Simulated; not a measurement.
# RbCl (Pm-3m): phonons and vibrational spectra, part 2 of 3

Wanted: vibrations and spectra of RbCl (Pm-3m); the cell is already relaxed. After the zone centre comes a 4×4×4 q mesh on a 8×8×8 k mesh.

DFT LDA, scalar-relativistic, plane waves, PAW; PAW set soft_1.

So far. Step 2 (Zone-centre response): Before it was imposed, the acoustic sum rule was missed by 4.1e-4 eV/Å² and the charge sum rule by 2.9e-5 e. Small misses are needed for a sound result but don't prove that mesh and cutoff are converged. The lowest optical mode is real, 120 cm⁻¹.

## (3) Phonons on a q mesh

Stability and thermal properties need the whole zone. Linear response on a 4×4×4 q mesh gives force constants as far as a supercell of that size would, and the tensors from the zone-centre run are typed in so that the long-range dipole term is interpolated apart.

The input, input.yaml:

```yaml
crystal:
  lattice:
    - [3.7848793224, 0.0, 0.0]
    - [0.0, 3.7848793224, 0.0]
    - [0.0, 0.0, 3.7848793224]
  atoms:
    - { symbol: Rb, position: [0.0, 0.0, 0.0] }
    - { symbol: Cl, position: [0.5, 0.5, 0.5] }
kpoints:
  mp_grid: { grid: [8, 8, 8] }
hamiltonian:
  xc: lda
  pseudopotentials: { kind: paw, paw: { folder: soft_1 }, xc_functional: pbe }
scf:
  occupations: { method: fixed }
output:
  eigenvalues: true
phonons:
  method: dfpt
  qmesh: [4, 4, 4]
  temperatures: { t_max: 1000, t_step: 50 }
  qpath:
    path:
      - [[0.0, 0.0, 0.0], [0.0, 0.5, 0.0], [0.5, 0.5, 0.0], [0.0, 0.0, 0.0], [0.5, 0.5, 0.5], [0.0, 0.5, 0.0]]
      - [[0.5, 0.5, 0.5], [0.5, 0.5, 0.0]]
    npoints: 10
  non_analytic_term:
    high_frequency_dielectric_tensor: [[2.9028, 0.0, 0.0], [0.0, 2.9028, 0.0], [0.0, 0.0, 2.9028]]
    born_effective_charges:
      - { species: Rb, tensor: [[1.2341, 0.0, 0.0], [0.0, 1.2341, 0.0], [0.0, 0.0, 1.2341]] }
      - { species: Cl, tensor: [[-1.2341, 0.0, 0.0], [0.0, -1.2341, 0.0], [0.0, 0.0, -1.2341]] }
    source: "zone-centre run at this cell"
```

The run is started by

```
> dft run input.yaml --threads 4 --pin off --max-ram 10240MiB --backend cpu --events-out ev --progress --plain --runs-dir out
```

Numbers of over 12 decimals in the logs are rounded to 6 here.

What it wrote:

```text
[...]
Crystal: 2 atoms, lattice volume = 54.220 Å³
Basis set: ecut = 420 eV, 1045 PW (Γ), exchange–correlation on 54×54×54 points (8 copies of the dense FFT grid, shifted against one another)
Bands: 12, of which v1, the nominal top of the filled ones, is band 8 counted from 1 (7 counted from 0)
Symmetry: 48 space group operations
k-points: 35 of 512
[...]
SCF iter   1: F=—  HF=-4219.545201 eV  |F-HF|=—  |Δ(HF+E_count)|=         —  Δρ=4.54e-2  dr2=2.03e0  ethr=3.10e-3  ⟨swp⟩=6.2  Hψ=2452  notcnv=0  defer=53
[...]
SCF iter   9: F=-4218.766001 eV  HF=-4218.766001 eV  |F-HF|=2.73e-12  |Δ(HF+E_count)|=  1.00e-11  Δρ=1.83e-8  dr2=2.02e-13  ethr=1.00e-12  ⟨swp⟩=5.9  Hψ=1776  notcnv=0
SCF 1 converged in 9 iterations: F = -4218.766001 eV  dr2 = 2.02e-13
[...]
NSCF: frozen V_eff on 35 k-points
[...]
DFPT response loops at q = (0, 0, 0) (fractional): preconditioner auto → none (the input reference at scf.mixing.eps_inf says where Resta's filter doesn't serve); β = 0.50; Broyden in place of MSR1
[...]
SCF converged after 9 iterations
Free energy (F): -4218.766001 eV
[...]
Internal energy: -4218.766001 eV  (E = F + TS)
E sigma→0 (E₀):  -4218.766001 eV
Fermi energy:    3.391519 eV
[...]
--- Band table (eV; the first three rows and the last of 35) ---
  k-point 0: bands = [... 4 lower, -4.7794, 3.3195, 3.3195, 3.3195, 8.4955, 9.1965, 9.1965, 14.5980]
  k-point 1: bands = [... 4 lower, -4.7630, 2.9746, 3.2918, 3.2918, 8.9415, 9.3364, 9.6295, 14.4826]
  k-point 2: bands = [... 4 lower, -4.7230, 2.2870, 3.2228, 3.2228, 9.7428, 9.9843, 10.7033, 14.3191]
  k-point 34: bands = [... 4 lower, -5.2379, 1.8242, 1.8242, 1.8242, 13.2705, 13.2705, 13.2705, 13.5526]
--- Phonons (Γ-DFPT): 2 representative perturbations + reference (Σ response iterations 6) ---
  ASR residual: 3.754e-5 → 0.000e0 eV/Å²; symmetrization residual: 3.085e-6 eV/Å²
  ASR residual per site (eV/Å²): 3.75e-5 1.85e-5
  Γ frequencies (cm⁻¹): 0.00 0.00 0.00 120.04 120.04 120.04
--- Phonons (arbitrary-q DFPT): 10 irreducible q on the 4×4×4 mesh ---
  q = [0.0000, 0.0000, 0.0000] (star 1, of the zone-centre solve; hermiticity 4.65e-6, symmetrization 7.03e-13): -0.00 0.00 0.00 120.04 120.04 120.04
  q = [0.0000, 0.0000, 0.2500] (star 6, 4 solved perturbations in 640 linear systems a pass and spin channel, the states on 200 of 512 k-point pairs; hermiticity 1.03e-6, symmetrization 7.37e-14): 39.47 39.47 76.25 113.76 113.76 177.38
[...]
q = [0.0000, 0.2500, -0.5000] (star 12, 6 solved perturbations on 200 of 512 k-point pairs; hermiticity 1.43e-6, symmetrization 6.43e-14): 57.86 74.31 95.18 100.23 131.55 157.05
[...]
sum rule: each row above includes the acoustic sum rule's correction from the zone centre's row sums; it moved no ω² by more than (0.38 cm⁻¹)²
  mesh force constants: q→R imaginary residual 1.81e-18; ASR residual 3.754e-5 → 0.000e0 eV/Å²; symmetrization residual 1.332e-15 eV/Å²
  interpolated dispersion: 63 rows × 6 modes
  density of states and harmonic sums: on the 16×16×16 q-mesh, interpolated from the force constants of a 4×4×4 supercell (with the dipole–dipole term of supplied tensors)
  largest difference from the sums on the solved wave vectors: F 1.31e-2 eV, S 1.71e-5 and C_V 3.97e-6 eV/K
  zero-point energy: 0.038197 eV/cell   skipped modes (ω ≤ 0): 3   left out of the sums: 1.22e-4 of the cell's modes: C_V's classical limit lies that fraction below 3 k_B per atom; for a crystal, a wire or a layer, F and S can be off by more, and a phonons.interpolated_qmesh denser along its periods is the remedy for the sampling
```

Run time: 79 s. Hardware: 4 threads of Arm Neoverse V1, shared host; peak memory 0.85 GiB; 5.1 min of CPU time.

This step gave:

```yaml
sum_rule_residual_before_enforcement: 3.75e-5 eV/Å²
lowest_frequency_on_the_path: 0 cm⁻¹
highest_frequency_on_the_path_or_at_a_solved_wavevector: 182.8 cm⁻¹
mean_frequency: 102.7 cm⁻¹
debye_temperature_second_moment: 202 K
logarithmic_mean_frequency: 95.6 cm⁻¹
lowest_mode_on_the_q_mesh_acoustic_modes_at_gamma_apart: 39.47 cm⁻¹
zero_point_energy_per_atom: 19.1 meV
heat_capacity_at_300_k: 24.38 J/(mol atoms K)
vibrational_entropy_at_300_k: 44.66 J/(mol atoms K)
```

Frequencies (cm⁻¹) solved at each irreducible wavevector; negative means imaginary. Frequencies by wavevector, by row:

| q in reciprocal lattice units | star | mode 1 | mode 2 | mode 3 | mode 4 | mode 5 | mode 6 |
| --- | --- | --- | --- | --- | --- | --- | --- |
| 0 0 0 | 1 | 0 | 0 | 0 | 120 | 120 | 120 |
| 0 0 0.25 | 6 | 39.5 | 39.5 | 76.2 | 113.8 | 113.8 | 177.4 |
| 0 0 -0.5 | 3 | 60.3 | 60.3 | 104.6 | 104.6 | 113.1 | 167.6 |
| 0 0.25 0.25 | 12 | 48 | 59.3 | 89.3 | 107.9 | 135.5 | 156.6 |
| 0 0.25 -0.5 | 12 | 57.9 | 74.3 | 95.2 | 100.2 | 131.6 | 157.1 |
| 0 -0.5 -0.5 | 3 | 55.3 | 79 | 79 | 95.5 | 148.7 | 148.7 |
| 0.25 0.25 0.25 | 8 | 66.8 | 66.8 | 88.2 | 131.6 | 131.6 | 143.8 |
| 0.25 0.25 -0.5 | 12 | 72.7 | 74.5 | 88.8 | 127.1 | 129.2 | 151.1 |
| 0.25 -0.5 -0.5 | 6 | 73.2 | 82.6 | 82.6 | 125.4 | 146.5 | 146.5 |
| -0.5 -0.5 -0.5 | 1 | 86.2 | 86.2 | 86.2 | 144.3 | 144.3 | 144.3 |

Interpolated from a 4×4×4 q mesh, with the LO-TO term (at Γ the limit along the path; where Γ stands inside the path, tables give the limit on arrival). The phonon branches at the labelled points (cm⁻¹):

| point | branch 1 | branch 2 | branch 3 | branch 4 | branch 5 | branch 6 |
| --- | --- | --- | --- | --- | --- | --- |
| Γ | 0 | 0 | 0 | 120 | 120 | 183 |
| halfway | 40 | 40 | 76 | 114 | 114 | 177 |
| X | 60 | 60 | 105 | 105 | 113 | 168 |
| halfway | 58 | 74 | 95 | 100 | 132 | 157 |
| M | 55 | 79 | 79 | 96 | 149 | 149 |
| halfway | 48 | 59 | 89 | 108 | 136 | 157 |
| Γ | 0 | 0 | 0 | 120 | 120 | 183 |
| halfway | 67 | 67 | 88 | 132 | 132 | 144 |
| R | 86 | 86 | 86 | 144 | 144 | 144 |
| halfway | 73 | 74 | 89 | 127 | 129 | 151 |
| X | 60 | 60 | 105 | 105 | 113 | 168 |
| jump to R | 86 | 86 | 86 | 144 | 144 | 144 |
| halfway | 73 | 83 | 83 | 125 | 146 | 146 |
| M | 55 | 79 | 79 | 96 | 149 | 149 |

The phonon branches as a text plot (rows in cm⁻¹):

```
    179 |****                   ****
    171 |    ****              *    *                    *
    164 |        ***          *      **                **
    156 |           *        *                       **
    149 |            ********          *         ****      ******
    141 |           **    ***           ***********       **
    133 |                    **         ***        *        *
    126 |          *           **   ****            **       *
    118 |***      *            *****                 ***
    110 |   ******           **                        ***    *
    103 |      *****      ***                          ***     *
     95 |     *     *********                        **         *
     88 |    *      **   *   *          ***  ********     ***
     80 |   *       *****     *        *   **    ***       ******
     72 |          *     **          **  **        ***       *
     65 |        **        **  *        *             ***     *
     57 |      ************  *         *                 *     **
     50 |  * **            ****     *
     42 |   *                 ***    **
     34 | *                    *    *
     27 |  *                    *  *
     19 |**                      * *
     11 |*                       *
      4 |                         *
         Γ      X      M          Γ            R        X|R     M
```

Tetrahedra on a 16×16×16 mesh, mean over bins of 2 cm-1. Interpolated from a 4×4×4 q mesh. Phonon density of states against wavenumber; read off at these points:

| wavenumber (cm⁻¹) | phonon density of states (1/cm⁻¹/cell) |
| --- | --- |
| 1.0 | 0 |
| 7.0 | 1.4e-4 |
| 13.0 | 7.0e-4 |
| 19.0 | 0.00166 |
| 27.0 | 0.00401 |
| 33.0 | 0.00651 |
| 39.0 | 0.0102 |
| 45.0 | 0.0161 |
| 51.0 | 0.0267 |
| 57.0 | 0.0785 |
| 63.0 | 0.0585 |
| 71.0 | 0.0533 |
| 77.0 | 0.0624 |
| 79.0 | 0.0625 |
| 83.0 | 0.0527 |
| 85.0 | 0.0863 |
| 89.0 | 0.0524 |
| 95.0 | 0.0376 |
| 101.0 | 0.0347 |
| 107.0 | 0.0448 |
| 113.0 | 0.0498 |
| 119.0 | 0.0538 |
| 121.0 | 0.0490 |
| 127.0 | 0.0418 |
| 133.0 | 0.0406 |
| 139.0 | 0.0397 |
| 145.0 | 0.0744 |
| 151.0 | 0.0469 |
| 157.0 | 0.0289 |
| 165.0 | 0.0222 |
| 171.0 | 0.0114 |
| 177.0 | 0.00605 |
| 183.0 | 7.0e-5 |

The partial phonon density of states has structure finer than the step of the table below, so its rows give means over 5 cm⁻¹, whole bins alone (the curve runs from -10 to 198 cm⁻¹). Peaks (cm⁻¹: height): Cl 119.4: 0.0454, 146.9: 0.0688; Rb 58.0: 0.0665, 84.1: 0.0623.

Phonopy on the run's constants, 15x15x15 mesh, Gaussian sigma 2.0 cm-1. Interpolated from a 4×4×4 q mesh. Table of partial phonon density of states by wavenumber; means over each step; values in 1/cm⁻¹/cell:

| wavenumber (cm⁻¹) | Cl | Rb |
| --- | --- | --- |
| -5 | 5.3e-6 | 1.6e-5 |
| 0 | 4.1e-5 | 9.2e-5 |
| 5 | 1.9e-5 | 4.0e-5 |
| 10 | 1.6e-4 | 3.9e-4 |
| 15 | 2.8e-4 | 7.0e-4 |
| 20 | 6.0e-4 | 0.00157 |
| 25 | 9.6e-4 | 0.00263 |
| 30 | 0.00136 | 0.00394 |
| 35 | 0.00195 | 0.00621 |
| 40 | 0.00219 | 0.00788 |
| 45 | 0.00349 | 0.0141 |
| 50 | 0.00407 | 0.0221 |
| 55 | 0.00444 | 0.0465 |
| 60 | 0.00409 | 0.0627 |
| 65 | 0.00382 | 0.0526 |
| 70 | 0.00381 | 0.0513 |
| 75 | 0.00379 | 0.0531 |
| 80 | 0.00441 | 0.0557 |
| 85 | 0.00429 | 0.0590 |
| 90 | 0.00334 | 0.0451 |
| 95 | 0.00748 | 0.0365 |
| 100 | 0.0212 | 0.0143 |
| 105 | 0.0345 | 0.00744 |
| 110 | 0.0404 | 0.00587 |
| 115 | 0.0402 | 0.00812 |
| 120 | 0.0430 | 0.00728 |
| 125 | 0.0371 | 0.00593 |
| 130 | 0.0372 | 0.00434 |
| 135 | 0.0364 | 0.00375 |
| 140 | 0.0421 | 0.00334 |
| 145 | 0.0623 | 0.00397 |
| 150 | 0.0543 | 0.00320 |
| 155 | 0.0318 | 0.00160 |
| 160 | 0.0245 | 0.00166 |
| 165 | 0.0191 | 0.00188 |
| 170 | 0.0118 | 0.00202 |
| 175 | 0.00618 | 0.00171 |
| 180 | 0.00278 | 9.7e-4 |
| 185 | 3.6e-4 | 1.4e-4 |
| 190 | 1.2e-6 | 1.2e-6 |

Second derivatives of the energy by pair, one row for each kind of neighbour of each atom listed. Each entry sums the pair over the periodic images of the supercell that the q mesh stands for, and in a polar crystal it holds the long-range dipole part too. Force constants by pair, by row:

| atom | neighbour | distance (Å) | third of the trace (eV/Å²) | along the pair's line (eV/Å²) |
| --- | --- | --- | --- | --- |
| Rb1 | itself | 0 | 2.069 | – |
| Rb1 | Cl | 3.278 | -0.2245 | -0.419 |
| Rb1 | Rb | 3.785 | -0.0332 | -0.4245 |
| Rb1 | Rb | 5.353 | -0.0044 | -0.0998 |
| Rb1 | Cl | 6.277 | 0.0074 | 0.0694 |
| Rb1 | Rb | 6.556 | -0.0189 | -0.0742 |
| Cl2 | itself | 0 | 2.222 | – |
| Cl2 | Rb | 3.278 | -0.2245 | -0.419 |
| Cl2 | Cl | 3.785 | -0.0612 | -0.391 |
| Cl2 | Cl | 5.353 | -1.00e-4 | -0.0789 |
| Cl2 | Rb | 6.277 | 0.0074 | 0.0694 |
| Cl2 | Cl | 6.556 | -0.0228 | -0.0879 |

Harmonic thermodynamic functions per atom, from the density of states. Interpolated from a 4×4×4 q mesh. Thermodynamic functions, by row:

| T (K) | F_vib (meV/atom) | S (J/mol-atom/K) | C_V (J/mol-atom/K) |
| --- | --- | --- | --- |
| 0 | 19.1 | 0 | 0 |
| 50 | 17.88 | 7.413 | 13.04 |
| 100 | 10.82 | 19.33 | 20.6 |
| 200 | -18.02 | 34.89 | 23.72 |
| 300 | -59.57 | 44.66 | 24.38 |
| 400 | -109.7 | 51.72 | 24.62 |
| 500 | -166.2 | 57.22 | 24.74 |
| 600 | -228 | 61.74 | 24.8 |
| 700 | -294 | 65.57 | 24.84 |
| 800 | -363.7 | 68.88 | 24.86 |
| 900 | -436.6 | 71.81 | 24.88 |
| 1000 | -512.5 | 74.44 | 24.89 |

Harmonic mean-square displacement, third of the trace. Interpolated from a 4×4×4 q mesh. Mean square displacements, by row:

| T (K) | Rb1 U_eq (Å²) | Cl2 U_eq (Å²) |
| --- | --- | --- |
| 0 | 0.00282 | 0.00405 |
| 100 | 0.00691 | 0.00694 |
| 300 | 0.01951 | 0.01796 |
| 600 | 0.03878 | 0.03535 |

Symmetry leaves 10 wavevectors to solve. The lowest mode among them, the acoustic zeros apart, lies at q = (0, 0, 0.25) and is real, 39.5 cm⁻¹.

(Part 2 of 3 ends here.)

[Logs are printed without paths, hosts, clocks, repeated set-up lines and the standing remarks that a program may print on its own settings, such as how far it seeks lower states.]

[Hosts, paths, dates, database ids (printed as entryN), source tags and the programs' standing remarks are cut or masked in the printed files.]
